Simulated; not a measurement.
**19F NMR of paramagnetic K2NiF4**

Aim: the shifts that the unpaired electrons of Ni give to the NMR lines of 19F and 39K in K2NiF4 at 298 K.

Calculated with an electronic-structure code; DFT, PBEsol+U, plane-wave PAW, default files (PAW set soft_2), collinear spin, scalar-relativistic.

### 1. The starting structure

It takes space group I4/mmm (No. 139, tetragonal). Conventional cell: a = 4.006 Å, b = 4.006 Å, c = 13.076 Å, α = 90.00°, β = 90.00°, γ = 90.00°. Nearest to Ni lie 6 F at 2.00 to 2.01 Å. Nearest to K lie 9 F at 2.63 to 2.83 Å. F has 2 Ni at 2.00 Å and 4 K at 2.76 Å nearest. Nearest to F lie 1 Ni at 2.01 Å and 5 K at 2.63 to 2.83 Å. Farther neighbours and most contacts between anions are not listed.

Coordinates:

```cif
data_structure
_symmetry_space_group_name_H-M 'I4/mmm'
_symmetry_Int_Tables_number 139
_cell_length_a 4.0060
_cell_length_b 4.0060
_cell_length_c 13.0760
_cell_angle_alpha 90.000
_cell_angle_beta 90.000
_cell_angle_gamma 90.000
_cell_volume 209.84
loop_
_atom_site_label
_atom_site_type_symbol
_atom_site_symmetry_multiplicity
_atom_site_Wyckoff_symbol
_atom_site_fract_x
_atom_site_fract_y
_atom_site_fract_z
_atom_site_occupancy
Ni1 Ni 2 a 0.00000 0.00000 0.00000 1
K1 K 4 e 0.50000 0.50000 0.14502 1
F1 F 4 c 0.00000 0.50000 0.00000 1
F2 F 4 e 0.50000 0.50000 0.34629 1
```

The cell is an entry of the Crystallography Open Database; it need not be the form that is stable at ambient conditions. The run's cell holds 14 atoms, a multiple of the primitive cell, so that one ion can be reversed against another. The atoms were relaxed beforehand at this level of theory at fixed cell, with all moments parallel.

### 2. Saturated spin state

The hyperfine field is read from the state with all Ni moments parallel, which stands for the saturated paramagnet. A Hubbard U holds the open shell closer to the ion than the plain functional does, which changes how much spin reaches the ligands.

input.yaml

```yaml
crystal:
  lattice:
    - [0.0, -8.012, 0.0]
    - [4.006, 0.0, 0.0]
    - [-2.003, 2.003, 6.538]
  atoms:
    - { symbol: Ni, position: [0.0, 0.0, 0.0], spin: 2.0 }
    - { symbol: Ni, position: [0.5, 0.0, 0.0], spin: 2.0 }
    - { symbol: K, position: [0.3225101, 0.6450201349, 0.2900402698] }
    - { symbol: K, position: [0.8225101, 0.6450201349, 0.2900402698] }
    - { symbol: K, position: [0.1774899, 0.3549798651, 0.7099597302] }
    - { symbol: K, position: [0.6774899, 0.3549798651, 0.7099597302] }
    - { symbol: F, position: [0.25, 0.0, 0.0] }
    - { symbol: F, position: [0.75, 0.0, 0.0] }
    - { symbol: F, position: [0.0, 0.5, 0.0] }
    - { symbol: F, position: [0.5, 0.5, 0.0] }
    - { symbol: F, position: [0.4231459753, 0.8462920032, 0.6925840064] }
    - { symbol: F, position: [0.9231459753, 0.8462920032, 0.6925840064] }
    - { symbol: F, position: [0.0768540247, 0.1537079968, 0.3074159936] }
    - { symbol: F, position: [0.5768540247, 0.1537079968, 0.3074159936] }
magnetization:
  spin_polarized: true
kpoints:
  mp_grid: { grid: [3, 6, 6] }
scf:
  lower_state_search: "off"
  occupations: { method: fermi_dirac, width: 0.02 }
hamiltonian:
  xc: pbesol
  hubbard: [{ species: Ni, l: d, u_eff: 5 }]
output:
  efg:
    contact_densities: true
    quadrupole_moments_barn: { Ni: 0.162, K: 0.0603 }
  forces: false
  write_density: true
  write_potential: true
  elf: true
  volumetric_format: npy
```

The run is started by

```bash
$ dft run input.yaml --threads 4 --pin off --max-ram 8192MiB --backend cpu --events-out ev --progress --plain --runs-dir out
```

Numbers of over 12 decimals in the logs are rounded to 6 here.

What it wrote:

```text
[a pick of lines, long numbers rounded; other set-up, energy and force rows are left out]
Functional definition: PBEsol
Crystal: 14 atoms, lattice volume = 209.844 Å³
Basis set: ecut = 420 eV, 4087 PW (Γ)
Symmetry: 8 space group operations
Magnetic group: BNS 139.531 (UNI 1191), of the structure as read, at distance tolerance 5.9e-5 Å
k-points: 34 of 108
Functional: x = pbesol(κ = 0.804, μ = 0.123457), c = pbesol(β = 0.046)
SCF iter   1: F=—  HF=-24128.027238 eV  |F-HF|=—  |Δ(HF+E_count)|=         —  Δρ=2.67e-1 (↑1.27e-1 ↓2.67e-1)  dr2=2.37e2  dr2_m=1.50e1  M=0.970 μB ∫|m|=0.971 μB  β_m=0.30  ethr=3.10e-3  ⟨swp⟩=8.9  Hψ=23895  notcnv=0  defer=85
preconditioner: auto → Kerker (q_TF=auto, 2.513 Å⁻¹)  [metal: Δε(μ)=0.000 eV  Ē_g=14.687 eV  σ=0.020 eV  W_gap=0.01  n_scr=62 (ndim 8)  ℏωp=26.1 eV  f_vac=0.060  D(μ)=31.85/eV (n_scr^D=498)]
SCF iter   2: F=—  HF=-24085.438800 eV  |F-HF|=—  |Δ(HF+E_count)|=    4.26e1  Δρ=4.84e-2 (↑3.44e-2 ↓4.84e-2)  dr2=8.71e0  dr2_m=1.01e0  M=3.879 μB ∫|m|=3.905 μB  β_m=0.30  ethr=3.10e-3  ⟨swp⟩=4.0  Hψ=13953  notcnv=0  defer=655
preconditioner: auto → Resta (q_TF=auto, 2.513 Å⁻¹)  ε∞=4.2  [insulator: Δε(μ)=0.075 eV  Ē_g=14.655 eV  σ=0.020 eV  W_gap=0.62  n_scr=62 (ndim 8)  ℏωp=26.1 eV  f_vac=0.067  D(μ)=7.06/eV (n_scr^D=62)  ε∞_Penn≈4.2]
SCF iter   3: F=—  HF=-24084.384301 eV  |F-HF|=—  |Δ(HF+E_count)|=    1.05e0  Δρ=3.47e-2 (↑2.02e-2 ↓3.47e-2)  dr2=3.58e0  dr2_m=5.53e-1  M=4.000 μB ∫|m|=4.051 μB  β_m=0.30  ethr=3.10e-3  ⟨swp⟩=2.7  Hψ=10968  notcnv=0  defer=713
SCF iter   4: F=—  HF=-24084.671924 eV  |F-HF|=—  |Δ(HF+E_count)|=   2.88e-1  Δρ=1.83e-2 (↑1.13e-2 ↓1.83e-2)  dr2=7.06e-1  dr2_m=2.55e-1  M=4.000 μB ∫|m|=4.066 μB  β_m=0.30  ethr=2.80e-3  ⟨swp⟩=3.1  Hψ=10502  notcnv=0  defer=734
SCF iter   5: F=—  HF=-24085.482477 eV  |F-HF|=—  |Δ(HF+E_count)|=   8.11e-1  Δρ=1.44e-2 (↑8.28e-3 ↓1.44e-2)  dr2=4.81e-1  dr2_m=1.35e-1  M=4.000 μB ∫|m|=4.074 μB  β_m=0.65  ethr=5.52e-4  ⟨swp⟩=3.0  Hψ=6283  notcnv=0  defer=708
SCF iter   6: F=—  HF=-24086.612285 eV  |F-HF|=—  |Δ(HF+E_count)|=    1.13e0  Δρ=7.99e-3 (↑7.99e-3 ↓7.31e-3)  dr2=2.37e-1  dr2_m=5.16e-4  M=4.000 μB ∫|m|=4.076 μB  β_m=0.57  ethr=3.76e-4  ⟨swp⟩=3.5  Hψ=10661  notcnv=0  defer=742
SCF iter   7: F=—  HF=-24086.500008 eV  |F-HF|=—  |Δ(HF+E_count)|=   1.12e-1  Δρ=2.15e-3 (↑1.17e-3 ↓2.15e-3)  dr2=2.67e-2  dr2_m=1.51e-3  M=4.000 μB ∫|m|=4.080 μB  β_m=0.62  ethr=1.85e-4  ⟨swp⟩=2.7  Hψ=11001  notcnv=0  defer=744
SCF iter   8: F=—  HF=-24086.497568 eV  |F-HF|=—  |Δ(HF+E_count)|=   2.44e-3  Δρ=6.30e-4 (↑6.30e-4 ↓6.19e-4)  dr2=4.20e-3  dr2_m=4.88e-5  M=4.000 μB ∫|m|=4.077 μB  β_m=0.78  ethr=2.09e-5  ⟨swp⟩=3.1  Hψ=7465  notcnv=0  defer=743
SCF iter   9: F=—  HF=-24086.498683 eV  |F-HF|=—  |Δ(HF+E_count)|=   1.12e-3  Δρ=4.73e-4 (↑4.63e-4 ↓4.73e-4)  dr2=1.17e-3  dr2_m=5.00e-6  M=4.000 μB ∫|m|=4.076 μB  β_m=0.74  ethr=3.28e-6  ⟨swp⟩=2.7  Hψ=8422  notcnv=0  defer=743
SCF iter  10: F=—  HF=-24086.498682 eV  |F-HF|=—  |Δ(HF+E_count)|=   1.19e-6  Δρ=2.31e-4 (↑8.80e-5 ↓2.31e-4)  dr2=1.43e-4  dr2_m=1.54e-5  M=4.000 μB ∫|m|=4.075 μB  β_m=0.71  ethr=9.13e-7  ⟨swp⟩=2.2  Hψ=8304  notcnv=0  defer=741
SCF iter  11: F=—  HF=-24086.498661 eV  |F-HF|=—  |Δ(HF+E_count)|=   2.12e-5  Δρ=4.79e-5 (↑2.84e-5 ↓4.79e-5)  dr2=7.56e-6  dr2_m=1.27e-6  M=4.000 μB ∫|m|=4.076 μB  β_m=0.83  ethr=1.11e-7  ⟨swp⟩=2.0  Hψ=6841  notcnv=0  defer=741
SCF iter  12: F=—  HF=-24086.499069 eV  |F-HF|=—  |Δ(HF+E_count)|=   4.08e-4  Δρ=2.04e-5 (↑2.04e-5 ↓1.95e-5)  dr2=2.02e-6  dr2_m=8.50e-9  M=4.000 μB ∫|m|=4.076 μB  β_m=0.83  ethr=5.91e-9  ⟨swp⟩=2.0  Hψ=8681  notcnv=0  defer=741
SCF iter  13: F=—  HF=-24086.499070 eV  |F-HF|=—  |Δ(HF+E_count)|=   1.22e-6  Δρ=2.95e-6 (↑2.78e-6 ↓2.95e-6)  dr2=1.13e-7  dr2_m=1.15e-9  M=4.000 μB ∫|m|=4.076 μB  β_m=0.91  ethr=1.58e-9  ⟨swp⟩=2.0  Hψ=8237  notcnv=0  defer=741
iter 14 met the thresholds in force, and the SCF goes on: an eigenvalue changes by 0.21 meV, over its tolerance of 0.06 meV (output.eigenvalues, Limitations)
SCF iter  14: F=-24086.499071 eV  HF=-24086.499071 eV  |F-HF|=3.29e-8  |Δ(HF+E_count)|=   2.37e-7  Δρ=1.04e-6 (↑1.04e-6 ↓1.01e-6)  dr2=1.67e-8  dr2_m=1.06e-11  M=4.000 μB ∫|m|=4.076 μB  β_m=0.96  ethr=7.81e-11  ⟨swp⟩=13.0  Hψ=23995  notcnv=0
iter 15 met the thresholds in force, and the SCF goes on: an eigenvalue changes by 0.06 meV, over its tolerance of 0.05 meV (output.eigenvalues, Limitations)
SCF iter  15: F=-24086.499071 eV  HF=-24086.499071 eV  |F-HF|=8.73e-11  |Δ(HF+E_count)|=   4.05e-8  Δρ=3.80e-7 (↑3.21e-7 ↓3.80e-7)  dr2=7.25e-10  dr2_m=9.17e-12  M=4.000 μB ∫|m|=4.076 μB  β_m=1.00  ethr=1.30e-11  ⟨swp⟩=1.5  Hψ=15184  notcnv=0
SCF iter  16: F=-24086.499071 eV  HF=-24086.499071 eV  |F-HF|=2.76e-9  |Δ(HF+E_count)|=   1.34e-9  Δρ=7.49e-7 (↑6.03e-7 ↓7.49e-7)  dr2=2.61e-9  dr2_m=1.90e-11  M=4.000 μB ∫|m|=4.076 μB  ethr=1.00e-12  ⟨swp⟩=1.0  Hψ=14827  notcnv=0
SCF 1 converged in 16 iterations: F = -24086.499071 eV  dr2 = 2.61e-9
SCF converged after 16 iterations
an eigenvalue changed by more than its tolerance at an iteration that met the thresholds in force, so the SCF went on 2 times, its first undamped step at iteration 15: the last check found none over its tolerance
Magnetization: 4.0000 μB (66.0000 up, 62.0000 down)
Absolute magnetization: 4.0736 μB (∫|ρ↑−ρ↓|, with the PAW one-centre terms)
Per-site moments (μB) at R_I (Å): [(1.732978, 0.826238), (1.732978, 0.826238), (0.000372995, 1.085630), (0.000372995, 1.085630), (0.000372995, 1.085630), (0.000372995, 1.085630), (0.055733, 0.826238), (0.055733, 0.826238), (0.055733, 0.826238), (0.055733, 0.826238), (0.037092, 0.829078), (0.037092, 0.829078), (0.037092, 0.829078), (0.037092, 0.829078)]
Free energy (F): -24086.499071 eV
Fermi energy:    5.756661 eV
--- PAW observables at the nuclei: V_zz in 10²¹ V/m², potentials from the cell's mean, atoms counted from 1 ---
  atom   1  Ni V_zz =    -2.242772   η = 0.0000   by run symmetry: allowed   C_q = -8.7853 MHz
            electrostatic potential = -3562.880129 V   contact ρ = 130106.940461 e/Å³   contact ρ_s (e/Å³): all electrons -1.863739, valence +3.455152
  atom   2  Ni V_zz =    -2.242772   η = 0.0000   by run symmetry: allowed   C_q = -8.7853 MHz
            electrostatic potential = -3562.880129 V   contact ρ = 130106.940461 e/Å³   contact ρ_s (e/Å³): all electrons -1.863739, valence +3.455152
  atom   3  K  V_zz =    -0.484175   η = 0.0000   by run symmetry: allowed   C_q = -0.7060 MHz
            electrostatic potential = -2065.462998 V   contact ρ = 34665.056585 e/Å³   contact ρ_s (e/Å³): all electrons +0.013666, valence +0.013831
  atom   4  K  V_zz =    -0.484175   η = 0.0000   by run symmetry: allowed   C_q = -0.7060 MHz
            electrostatic potential = -2065.462998 V   contact ρ = 34665.056585 e/Å³   contact ρ_s (e/Å³): all electrons +0.013666, valence +0.013831
  atom   5  K  V_zz =    -0.484175   η = 0.0000   by run symmetry: allowed   C_q = -0.7060 MHz
            electrostatic potential = -2065.462998 V   contact ρ = 34665.056585 e/Å³   contact ρ_s (e/Å³): all electrons +0.013666, valence +0.013831
  atom   6  K  V_zz =    -0.484175   η = 0.0000   by run symmetry: allowed   C_q = -0.7060 MHz
            electrostatic potential = -2065.462998 V   contact ρ = 34665.056585 e/Å³   contact ρ_s (e/Å³): all electrons +0.013666, valence +0.013831
  atom   7  F  V_zz =   +10.509667   η = 0.0477   by run symmetry: allowed
            electrostatic potential = -736.197847 V   contact ρ = 3108.858348 e/Å³   contact ρ_s (e/Å³): all electrons +0.839549, valence +0.987341
  atom   8  F  V_zz =   +10.509667   η = 0.0477   by run symmetry: allowed
            electrostatic potential = -736.197847 V   contact ρ = 3108.858348 e/Å³   contact ρ_s (e/Å³): all electrons +0.839549, valence +0.987341
  atom   9  F  V_zz =   +10.509677   η = 0.0477   by run symmetry: allowed
            electrostatic potential = -736.197776 V   contact ρ = 3108.858345 e/Å³   contact ρ_s (e/Å³): all electrons +0.839548, valence +0.987340
  atom  10  F  V_zz =   +10.509677   η = 0.0477   by run symmetry: allowed
            electrostatic potential = -736.197776 V   contact ρ = 3108.858345 e/Å³   contact ρ_s (e/Å³): all electrons +0.839548, valence +0.987340
  atom  11  F  V_zz =    +6.144450   η = 0.0000   by run symmetry: allowed
            electrostatic potential = -736.874508 V   contact ρ = 3109.230759 e/Å³   contact ρ_s (e/Å³): all electrons +0.312866, valence +0.402016
  atom  12  F  V_zz =    +6.144450   η = 0.0000   by run symmetry: allowed
            electrostatic potential = -736.874508 V   contact ρ = 3109.230759 e/Å³   contact ρ_s (e/Å³): all electrons +0.312866, valence +0.402016
  atom  13  F  V_zz =    +6.144450   η = 0.0000   by run symmetry: allowed
            electrostatic potential = -736.874508 V   contact ρ = 3109.230759 e/Å³   contact ρ_s (e/Å³): all electrons +0.312866, valence +0.402016
  atom  14  F  V_zz =    +6.144450   η = 0.0000   by run symmetry: allowed
            electrostatic potential = -736.874508 V   contact ρ = 3109.230759 e/Å³   contact ρ_s (e/Å³): all electrons +0.312866, valence +0.402016
--- Band table (eV; the first three rows and the last of 68) ---
  k-point 0 ↑: bands = ["-99.0127", "-99.0127", "-59.5587", "-59.5583", "-59.5583", "-59.5583", "-59.4742", "-59.4742", "-23.0762", "-23.0328", "-23.0162", "-23.0139", "-17.6599", "-17.4717", "-17.2917", "-17.2296", "-16.4504", "-16.4301", "-16.3994", "-16.3803", "-6.7375", "-6.7183", "-6.6473", "-6.6406", "-6.6042", "-6.6042", "-6.5631", "-6.5631", "-6.5610", "-6.5587", "-6.5174", "-6.5124", "-2.4793", "-1.1012", "- [...]
  k-point 1 ↑: bands = ["-99.0127", "-99.0127", "-59.5587", "-59.5583", "-59.5583", "-59.5583", "-59.4742", "-59.4742", "-23.0723", "-23.0329", "-23.0178", "-23.0162", "-17.6617", "-17.4718", "-17.2917", "-17.2296", "-16.4503", "-16.4278", "-16.3995", "-16.3799", "-6.7335", "-6.7124", "-6.6783", "-6.6192", "-6.6192", "-6.6084", "-6.5657", "-6.5610", "-6.5477", "-6.5477", "-6.5200", "-6.5174", "-2.4793", "-1.0999", "- [...]
  k-point 2 ↑: bands = ["-99.0127", "-99.0127", "-59.5587", "-59.5583", "-59.5583", "-59.5583", "-59.4742", "-59.4742", "-23.0619", "-23.0329", "-23.0282", "-23.0162", "-17.6654", "-17.4718", "-17.2917", "-17.2296", "-16.4503", "-16.4229", "-16.3995", "-16.3796", "-6.7248", "-6.7124", "-6.6784", "-6.6378", "-6.6378", "-6.6084", "-6.5656", "-6.5610", "-6.5357", "-6.5284", "-6.5284", "-6.5174", "-2.4793", "-1.0969", "- [...]
  k-point 33 ↓: bands = ["-96.7666", "-96.7666", "-57.3583", "-57.3583", "-57.3582", "-57.3580", "-57.2901", "-57.2901", "-23.0280", "-23.0196", "-23.0123", "-23.0056", "-17.2688", "-17.2166", "-17.1881", "-17.1850", "-16.3374", "-16.3240", "-16.3224", "-16.3120", "-6.7979", "-6.7747", "-6.7476", "-6.7112", "-6.6882", "-6.6683", "-6.6467", "-6.6146", "-6.5913", "-6.5786", "-6.5460", "-6.5423", "-1.3879", "-0.9762", " [...]
Occupation matrices written to <dir>
```

It took 46 s on 4 threads of Arm Neoverse V1, shared host; peak memory 1.4 GiB; 2.9 min of CPU time.

The cell holds 4.00 μB on 2 Ni, so S = 1.00. The contact field is B = (2μ₀/3) μB ρ_s, 7.769 T for 1 e/Å³, and A_iso = γB/(2πS) sums over all ions. The valence part leaves out the polarisation of the shells that the files keep in the core (H has none; for Li and Na most or all inner electrons count as valence):

```csv
site,atom,atoms in cell,links to Ni,field (T),valence part (T),A_iso (MHz)
F(1),7,4,bonded to 2 Ni at 2.00 Å,6.52,7.67,261
F(2),11,4,bonded to 1 Ni at 2.01 Å,2.43,3.12,97.4
K,3,4,5 Ni through links of 88 to 90° (12) and 180° (1),0.106,0.107,0.211
```

Spin density in the ab plane at fractional z = 0.000, with atoms of Ni and F within 0.2 Å of it.

Ten even steps from '_' (0.0 e/Å³) to '@' (5.4 e/Å³), each cell a mean:
```
**..________________--**..________________--
..____________________..____________________
____________________________________________
____________________________________________
____________________________________________
____________________________________________
____________________________________________
____________________________________________
____________________________________________
--__________________..--__________________..
@@--______________..**@@--______________..**
```
Columns run along a (8.0 Å), rows up along b (4.0 Å). Atoms in or near the plane, at fractional coordinates: Ni at (0.00, 0.00), Ni at (0.50, 0.00), F at (0.25, 0.00), F at (0.75, 0.00), F at (0.00, 0.50), F at (0.50, 0.50).

[end of part 1 of 2]

[Logs are printed without paths, hosts, clocks, repeated set-up lines and the standing remarks that a program may print on its own settings, such as how far it seeks lower states.]

[Hosts, paths, dates, database ids (printed as entryN), source tags and the programs' standing remarks are cut or masked in the printed files.]
